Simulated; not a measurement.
## Charge state 0 of V_O in CaO (Fm-3m)

One charge state (0) of a vacancy in CaO (Fm-3m), run in a cell of 24 host atoms with 1 O taken out.

Main program and level: unnamed code; plane-wave PAW DFT, r2SCAN; relaxation and single points of a defect supercell.

## Step 1: The starting structure

The cell holds 23 atoms: 12 Ca and 11 O. Cell: a = 6.782 Å, b = 6.782 Å, c = 10.173 Å, α = 60.0°, β = 60.0°, γ = 60.0°. It derives from CaO (space group Fm-3m). Nearest the centre at fractional (0.750, 0.250, 0.500): Ca5 at 2.40 Å, Ca20 at 2.40 Å, Ca22 at 2.40 Å, Ca9 at 2.40 Å, Ca16 at 2.40 Å, Ca3 at 2.40 Å, O10 at 3.39 Å, O14 at 3.39 Å.

Known beforehand: the electronic dielectric constant, 3.85, and the static one, 16.67, computed on the host (DFPT, PBEsol, on the r2SCAN cell), and a cell off the functional's own equilibrium shifts the ionic part.

The cell's shortest repeat is 6.8 Å.

## Step 2: Relaxing the atoms, r2SCAN

Random displacements of about 0.05 Å break the site symmetry at the start, so that the relaxation can reach a distorted minimum if there is one. Forces are taken at one point at (¼, ¼, ¼).

Contents of q0.relax/input.yaml:

```yaml
crystal:
  lattice:
    - [0.0, 4.79538477, 4.79538477]
    - [4.79538477, 0.0, 4.79538477]
    - [7.19307716, 7.19307716, 0.0]
  atoms:
    - { symbol: Ca, position: [0.0, 0.0, 0.0] }
    - { symbol: O, position: [0.25, 0.25, 0.16666667] }
    - { symbol: Ca, position: [0.0, 0.0, 0.33333333] }
    - { symbol: O, position: [0.25, 0.25, 0.5] }
    - { symbol: Ca, position: [0.0, 0.0, 0.66666667] }
    - { symbol: O, position: [0.25, 0.25, 0.83333333] }
    - { symbol: Ca, position: [0.0, 0.5, 0.0] }
    - { symbol: O, position: [0.25, 0.75, 0.16666667] }
    - { symbol: Ca, position: [0.0, 0.5, 0.33333333] }
    - { symbol: O, position: [0.25, 0.75, 0.5] }
    - { symbol: Ca, position: [0.0, 0.5, 0.66666667] }
    - { symbol: O, position: [0.25, 0.75, 0.83333333] }
    - { symbol: Ca, position: [0.5, 0.0, 0.0] }
    - { symbol: O, position: [0.75, 0.25, 0.16666667] }
    - { symbol: Ca, position: [0.5, 0.0, 0.33333333] }
    - { symbol: Ca, position: [0.5, 0.0, 0.66666667] }
    - { symbol: O, position: [0.75, 0.25, 0.83333333] }
    - { symbol: Ca, position: [0.5, 0.5, 0.0] }
    - { symbol: O, position: [0.75, 0.75, 0.16666667] }
    - { symbol: Ca, position: [0.5, 0.5, 0.33333333] }
    - { symbol: O, position: [0.75, 0.75, 0.5] }
    - { symbol: Ca, position: [0.5, 0.5, 0.66666667] }
    - { symbol: O, position: [0.75, 0.75, 0.83333333] }
  host:
    repeats: [2, 2, 3]
    atoms:
      - { symbol: Ca, position: [0.0, 0.0, 0.0] }
      - { symbol: O, position: [0.5, 0.5, 0.5] }
basis:
  ecutwfc: 500
  xc_grid: 2
hamiltonian:
  xc: r2scan
  pseudopotentials: { kind: paw, paw: { folder: soft_1 } }
kpoints:
  mp_grid: { grid: [1, 1, 1], shift: [0.25, 0.25, 0.25] }
scf:
  occupations: { method: fixed }
  max_iter: 100
output:
  forces: true
  charged_corrections:
    epsilon: 3.85
    static_epsilon: 16.67
    defect_position: [0.75, 0.25, 0.5]
relax:
  f_tol: 0.02
  max_steps: 80
  random_displacement: { amplitude: 0.05, seed: 9027 }
checkpoint:
  write: "../q0.relax.run"
  compress: false
  write_wavefunctions: true
  write_every: 100000
```

Launch:

```
> dft run input.yaml --threads 4 --pin off --max-ram 7536MiB --backend cpu --events-out ev --progress --plain --runs-dir out
```

Numbers of over 12 decimals in the logs are rounded to 6 here.

Output:

```text
[... repeated set-up lines and file paths are left out, and long positions are rounded to six places ...]
Engine: dft, aarch64-unknown-linux-gnu
Pseudopotentials: kind: paw
Pseudopotential: Ca, paw, valence charge 10, recommended cutoff 500 eV (meta_gga), soft_1/Ca.paw
Pseudopotential: O, paw, valence charge 6, recommended cutoff 500 eV (meta_gga), soft_1/O.paw
Functional definition: r2SCAN
  parameter k0 = 0.174
  parameter k1 = 0.065
  parameter a1 = 4.9479
  exchange = r2scan_x(k0 = k0, k1 = k1, a1 = a1)
  correlation = r2scan_c
Crystal: 23 atoms, lattice volume = 330.820 Å³
Basis set: ecut = 500 eV, 8407 PW (Γ), exchange–correlation on 100×100×150 points (8 copies of the dense FFT grid, shifted against one another)
Bands: 116, of which v1, the nominal top of the filled ones, is band 93 counted from 1 (92 counted from 0)
Symmetry: 1 space group operations
k-points: 1
Non-local potential: Ca, projectors of the file, l = 0: 3, l = 1: 2, l = 2: 2
Non-local potential: O, projectors of the file, l = 0: 2, l = 1: 2, l = 2: 1
PAW form: soft (Blöchl's): semilocal exchange-correlation on the pseudo side does not see the compensation charge
PAW frozen core: Ca, regenerated for the run's functional (the file was generated under x = pbe(κ = 0.804, μ = 0.219515), c = pbe(β = 0.066725))
PAW frozen core: O, regenerated for the run's functional (the file was generated under x = pbe(κ = 0.804, μ = 0.219515), c = pbe(β = 0.066725))
PAW one-centre angular grid: Ca, 302 points (default); XC on 160 Gauss nodes
PAW one-centre angular grid: O, 302 points (default); XC on 160 Gauss nodes
Initial density: superposition of atomic densities (chi_scale 0.1, normalization cell, long waves kept (reshape's long-wave potential 0.34 eV rms))
Initial wavefunctions: pseudopotential atomic-orbital guess
Functional: x = r2scan, c = r2scan; τ floored in thin density (d = 2e-4 eV/Å³)
SCF iter   1: F=—  HF=-28158.746442 eV  |F-HF|=—  |Δ(HF+E_count)|=         —  Δρ=9.44e-2  dr2=2.94e1  dr2_τ=5.71e-1  ethr=3.10e-3  ⟨swp⟩=5.0  Hψ=364  notcnv=0  defer=21
preconditioner: auto → Resta (q_TF=auto, 2.479 Å⁻¹)  ε∞=3.1  [insulator: Δε(μ)=2.346 eV  Ē_g=18.002 eV  n_scr=84 (ndim 8)  ℏωp=26.0 eV  f_vac=0.000  ε∞_Penn≈3.1]
SCF iter   2: F=—  HF=-28155.329855 eV  |F-HF|=—  |Δ(HF+E_count)|=    3.42e0  Δρ=4.05e-2  dr2=5.77e0  dr2_τ=9.94e-1  ethr=3.10e-3  ⟨swp⟩=4.0  Hψ=231  notcnv=0  defer=19
SCF iter   3: F=—  HF=-28154.925906 eV  |F-HF|=—  |Δ(HF+E_count)|=   4.04e-1  Δρ=1.79e-2  dr2=1.24e0  dr2_τ=6.53e-2  ethr=3.10e-3  ⟨swp⟩=2.0  Hψ=158  notcnv=0  defer=19
SCF iter   4: F=—  HF=-28155.366056 eV  |F-HF|=—  |Δ(HF+E_count)|=   4.40e-1  Δρ=4.63e-3  dr2=6.08e-2  dr2_τ=5.52e-3  ethr=6.68e-4  ⟨swp⟩=3.0  Hψ=222  notcnv=0  defer=18
SCF iter   5: F=—  HF=-28155.383534 eV  |F-HF|=—  |Δ(HF+E_count)|=   1.75e-2  Δρ=1.93e-3  dr2=9.86e-3  dr2_τ=1.20e-3  ethr=3.27e-5  ⟨swp⟩=4.0  Hψ=148  notcnv=0  defer=21
SCF iter   6: F=—  HF=-28155.382308 eV  |F-HF|=—  |Δ(HF+E_count)|=   1.23e-3  Δρ=5.96e-4  dr2=8.76e-4  dr2_τ=1.30e-4  ethr=5.30e-6  ⟨swp⟩=2.0  Hψ=163  notcnv=0  defer=21
SCF iter   7: F=—  HF=-28155.382555 eV  |F-HF|=—  |Δ(HF+E_count)|=   2.47e-4  Δρ=1.28e-4  dr2=3.89e-5  dr2_τ=5.05e-6  ethr=4.71e-7  ⟨swp⟩=2.0  Hψ=145  notcnv=0  defer=21
SCF iter   8: F=-28155.382584 eV  HF=-28155.382587 eV  |F-HF|=3.21e-6  |Δ(HF+E_count)|=   3.23e-5  Δρ=4.52e-5  dr2=5.54e-6  dr2_τ=5.86e-7  ethr=5.38e-9  ⟨swp⟩=4.0  Hψ=382  notcnv=0
SCF 1 converged in 8 iterations: F = -28155.382584 eV  dr2 = 5.54e-6
  greatest PAW one-centre occupation: 0.995 electrons in one spin orbital (limit 2), on the Ca atom at site 19 (counted from 0), in its partial waves of l = 0
relax step   1: F+E_penalty+E_count = -28155.38258399 eV  Δ(F+E_penalty+E_count) = +0.000e0 eV  max|allowed force component| = 9.058e-1 eV/Å  Δτ_max = 0.0000 Å  (8 SCF iters, dr2 threshold 1.00e-5 eV, accepted)
[... the SCF cycles and remarks between the steps are left out from here to the last step ...]
relax step   2: F+E_penalty+E_count = -28155.03420879 eV  Δ(F+E_penalty+E_count) = +3.484e-1 eV  max|allowed force component| = 1.769e0 eV/Å  Δτ_max = 0.1964 Å  (6 SCF iters, dr2 threshold 5.13e-5 eV, rejected (line search))
relax step   3: F+E_penalty+E_count = -28155.71988806 eV  Δ(F+E_penalty+E_count) = -3.373e-1 eV  max|allowed force component| = 7.224e-2 eV/Å  Δτ_max = 0.0864 Å  (8 SCF iters, accepted)
relax step   4: F+E_penalty+E_count = -28155.72110423 eV  Δ(F+E_penalty+E_count) = -1.216e-3 eV  max|allowed force component| = 5.021e-2 eV/Å  Δτ_max = 0.0157 Å  (6 SCF iters, accepted)
relax step   5: F+E_penalty+E_count = -28155.72281625 eV  Δ(F+E_penalty+E_count) = -1.712e-3 eV  max|allowed force component| = 3.548e-2 eV/Å  Δτ_max = 0.0079 Å  (6 SCF iters, accepted)
relax step   6: F+E_penalty+E_count = -28155.72315597 eV  Δ(F+E_penalty+E_count) = -3.397e-4 eV  max|allowed force component| = 1.534e-2 eV/Å  Δτ_max = 0.0054 Å  (5 SCF iters, dr2 threshold 6.08e-7 eV, accepted)
iter 1 solved again at ethr=1.21e-10 eV; its pass at ethr=3.10e-3 eV (dr2=2.25e-7 eV) is discarded
SCF iter   1: F=—  HF=-28155.723156 eV  |F-HF|=—  |Δ(HF+E_count)|=         —  Δρ=8.11e-6  dr2=2.25e-7  dr2_τ=4.08e-8  ethr=1.21e-10  ⟨swp⟩=1.0  Hψ=283  notcnv=0  defer=21
SCF iter   2: F=-28155.723156 eV  HF=-28155.723156 eV  |F-HF|=1.63e-8  |Δ(HF+E_count)|=   2.34e-9  Δρ=3.87e-6  dr2=5.19e-8  dr2_τ=5.78e-9  ethr=5.38e-11  ⟨swp⟩=2.0  Hψ=365  notcnv=0
SCF 7 converged in 2 iterations: F = -28155.723156 eV  dr2 = 5.19e-8
relax step   7: F+E_penalty+E_count = -28155.72315605 eV  Δ(F+E_penalty+E_count) = -7.627e-8 eV  max|allowed force component| = 1.542e-2 eV/Å  Δτ_max = 0.0000 Å  (2 SCF iters, accepted)
NSCF: frozen V_eff on 1 k-points
the band table was solved once a step of the walk had ended and its energy, with any forces and stress, was formed, with the checks that follow a solve (626 applications of the Hamiltonian). They found nothing against the state; [...]
iter 1 solved again at ethr=2.79e-11 eV; its pass at ethr=3.10e-3 eV (dr2=5.18e-8 eV) is discarded
SCF iter   1: F=—  HF=-28155.723156 eV  |F-HF|=—  |Δ(HF+E_count)|=         —  Δρ=3.87e-6  dr2=5.18e-8  dr2_τ=5.77e-9  ethr=2.79e-11  ⟨swp⟩=1.0  Hψ=325  notcnv=0
SCF iter   2: F=-28155.723156 eV  HF=-28155.723156 eV  |F-HF|=1.02e-8  |Δ(HF+E_count)|=   1.50e-8  Δρ=2.34e-6  dr2=1.90e-8  dr2_τ=1.37e-9  ethr=2.79e-11  ⟨swp⟩=3.0  Hψ=258  notcnv=0
SCF 8 converged in 2 iterations: F = -28155.723156 eV  dr2 = 1.90e-8
NSCF: frozen V_eff on 1 k-points
the band table was solved once a step of the walk had ended and its energy, with any forces and stress, was formed, with the checks that follow a solve (465 applications of the Hamiltonian). They found nothing against the state; [...]
SCF converged after 2 iterations
Free energy (F): -28155.723156 eV
Harris-Foulkes:  -28155.723156 eV  (|F-HF|=1.02e-8)
Internal energy: -28155.723156 eV  (E = F + TS)
E sigma→0 (E₀):  -28155.723156 eV
Fermi energy:    10.310780 eV
--- Per-component energies (eV) ---
  E_band       = -1398.649093
  E_kinetic    = 4952.647720
  E_local      = -10839.946325  (includes V_loc(G=0)·N_el)
  E_nonlocal   = 1644.940742
  E_hartree    = 3643.385304
  E_xc         = -2329.512881
  E_vxc        = -3315.506258  (∫ρ·V_xc dr)
  E_paw        = -12265.657456  (= ΣΔE_a)
  E_vpaw       = -1330.574002  (= ΣTr[D̂ρ^β])
  E_aug_tail   = 0.002938  (compensation charges beyond the density's cutoff)
  E_vtau       = 203.015471  (kinetic-family band-sum trace: ∫τ·v_τ [+ j·A + Jᵃ·Aᵃ] dr)
  E_ewald      = -12958.583860
  E_core_change = -2.999339  (= ΣΔE_core)
  E_smearing   = -0.000000  (= −TS)
  E_closure    = 0.000000  (closes the sum)
  Σ components = -28155.723156   (vs F -28155.723156, Δ=0.00e0)
--- Forces (eV/Å), atoms counted from 1 ---
  atom   1  Ca    -0.00160383    -0.00086863    -0.00090292
  atom   2  O      0.00091446    -0.00116495    -0.00103017
  atom   3  Ca     0.01030658     0.00640644    -0.00060968
  atom   4  O      0.00082429     0.00107055    -0.00046496
  atom   5  Ca    -0.00731316    -0.00547399    -0.00485393
  atom   6  O     -0.00147640    -0.00029691    -0.00078370
  atom   7  Ca    -0.00188512     0.00005340     0.00390788
  atom   8  O     -0.00397261    -0.00242189    -0.00106326
  atom   9  Ca    -0.00234034    -0.00072112     0.01058672
  atom  10  O     -0.00010208     0.00213280     0.00039544
  atom  11  Ca    -0.00488447     0.00292351    -0.00445874
  atom  12  O      0.00449321     0.00151471     0.00644801
  atom  13  Ca    -0.00010305     0.00190714    -0.00642670
  atom  14  O     -0.00556042    -0.00339869    -0.00133249
  atom  15  Ca     0.00178751     0.00248339    -0.00208743
  atom  16  Ca    -0.00405806     0.00203411    -0.01485739
  atom  17  O      0.00541685     0.00449535     0.00535710
  atom  18  Ca    -0.00415555     0.00152528    -0.00081143
  atom  19  O     -0.00240139     0.00351553    -0.00113633
  atom  20  Ca     0.00353016     0.01027852     0.00054390
  atom  21  O      0.00096982    -0.00065769     0.00203310
  atom  22  Ca    -0.01664452    -0.00340849    -0.00221370
  atom  23  O      0.00045864    -0.00284050     0.00184185
  max |Σ_I F_I| component: 2.78e-2 eV/Å
--- Band table (eV) ---
  k-point 0: bands = ["-31.8344", "-31.7842", "-31.7715", "-31.7566", [... 108 left out ...] "15.4590", "15.4859", "15.5436", "15.5545"]
--- Relaxed structure (7 steps of the walk, 6 accepted, 0 SCFs on fresh bases) ---
  F+E_penalty+E_count = -28155.72315605 eV   max|allowed force component| = 1.542e-2 eV/Å
  atoms:
    - { symbol: Ca, position: [-0.000941, 0.000120, 6.891519405742086e-5] }
    - { symbol: O, position: [0.252187, 0.248444, 0.165193] }
    - { symbol: Ca, position: [0.005384, -0.005764, 0.327862] }
    - { symbol: O, position: [0.250925, 0.248280, 0.500056] }
    - { symbol: Ca, position: [0.004926, -0.005982, 0.672177] }
    - { symbol: O, position: [0.249650, 0.248077, 0.834975] }
    - { symbol: Ca, position: [-0.000773, 0.496611, 0.002097] }
    - { symbol: O, position: [0.251256, 0.748666, 0.165726] }
    - { symbol: Ca, position: [0.004029, 0.501415, 0.330583] }
    - { symbol: O, position: [0.250822, 0.748380, 0.500043] }
    - { symbol: Ca, position: [0.003096, 0.500755, 0.664684] }
    - { symbol: O, position: [0.250453, 0.747862, 0.834470] }
    - { symbol: Ca, position: [0.502607, -3.8549551489241995e-5, -0.001973] }
    - { symbol: O, position: [0.751059, 0.248496, 0.166145] }
    - { symbol: Ca, position: [0.498696, -0.003987, 0.335381] }
    - { symbol: Ca, position: [0.497735, -0.004662, 0.669572] }
    - { symbol: O, position: [0.750643, 0.248046, 0.834032] }
    - { symbol: Ca, position: [0.502700, 0.496456, 0.000113] }
    - { symbol: O, position: [0.751069, 0.749578, 0.165161] }
    - { symbol: Ca, position: [0.496755, 0.502818, 0.327936] }
    - { symbol: O, position: [0.750897, 0.748210, 0.500097] }
    - { symbol: Ca, position: [0.496253, 0.502590, 0.672293] }
    - { symbol: O, position: [0.750712, 0.746943, 0.834996] }
```

It took 23 s on 4 threads of Arm Neoverse V1, shared host; peak memory 0.63 GiB.

The steps of the relaxation:

```
step  energy less that of the first step (eV)  largest force component (eV/Å)
   1                                   0.0000                          0.9058
   2                                   0.3484                          1.7685
   3                                  -0.3373                          0.0722
   4                                  -0.3385                          0.0502
   5                                  -0.3402                          0.0355
   6                                  -0.3406                          0.0153
   7                                  -0.3406                          0.0154
```

Relaxation step 2 was tried and not accepted.

The atoms that moved most (Å, from the sites as typed, ahead of the random displacement, the mean shift of all atoms taken out):

```
atom      dx      dy      dz  length
Ca22   0.060   0.018  -0.002   0.063
 Ca3  -0.059  -0.018   0.002   0.062
Ca20  -0.018  -0.059   0.002   0.062
 Ca5   0.018   0.059  -0.001   0.061
 Ca9  -0.005  -0.005   0.030   0.031
Ca16   0.006   0.005  -0.029   0.030
Ca11  -0.003  -0.004   0.022   0.023
Ca15   0.003   0.004  -0.022   0.022
```

Final coordinates:

```xyz
23
Lattice="0.0000 4.7954 4.7954 4.7954 0.0000 4.7954 7.1931 7.1931 0.0000" Properties=species:S:1:pos:R:3 pbc="T T T"
Ca    0.0011   -0.0040   -0.0039
O     2.3796    2.3976    2.4007
Ca    2.3307    2.3842   -0.0018
O     4.7875    4.8002    2.3939
Ca    4.8063    4.8586   -0.0051
O     7.1957    7.2032    2.3868
Ca    2.3965    0.0114    2.3777
O     4.7822    2.3969    4.7950
Ca    4.7824    2.3972    2.4238
O     7.1856    4.7996    4.7916
Ca    7.1824    4.7960    2.4162
O     9.5887    7.2034    4.7873
Ca   -0.0144    2.3960    2.4100
O     2.3867    4.7967    4.7932
Ca    2.3933    4.8039    2.3723
Ca    4.7939    7.2031    2.3645
O     7.1887    9.5989    4.7891
Ca    2.3815    2.4114    4.7913
O     4.7825    4.7897    7.1962
Ca    4.7701    4.7410    4.7933
O     7.1852    7.1981    7.1888
Ca    7.2460    7.2156    4.7898
O     9.5881    9.6061    7.1818
```

The largest force component ends at 0.0154 eV/Å, within the tolerance of 0.02 eV/Å. The energy fell by 0.34 eV, counted from the randomly displaced start.

Neighbours of the ideal centre at the end:

```
atom  distance (Å)
 Ca9         2.424
Ca16         2.431
Ca22         2.451
Ca20         2.452
 Ca5         2.461
 Ca3         2.465
 O21         3.382
 O10         3.383
  O4         3.390
 O17         3.394
 O19         3.397
 O14         3.398
  O6         3.400
  O2         3.406
 O23         3.410
```

(Continued in part 2 of 2.)

[Logs are printed without paths, hosts, clocks, repeated set-up lines and the standing remarks that a program may print on its own settings, such as how far it seeks lower states.]

[Hosts, paths, dates, database ids (printed as entryN), source tags and the programs' standing remarks are cut or masked in the printed files.]

[A defect's name tells the site on which it was built; relaxed atoms can leave that site.]

[For some hosts the program warned that the k-mesh of the response run may be too coarse for force constants and the static dielectric constant; such warnings are not shown here.]
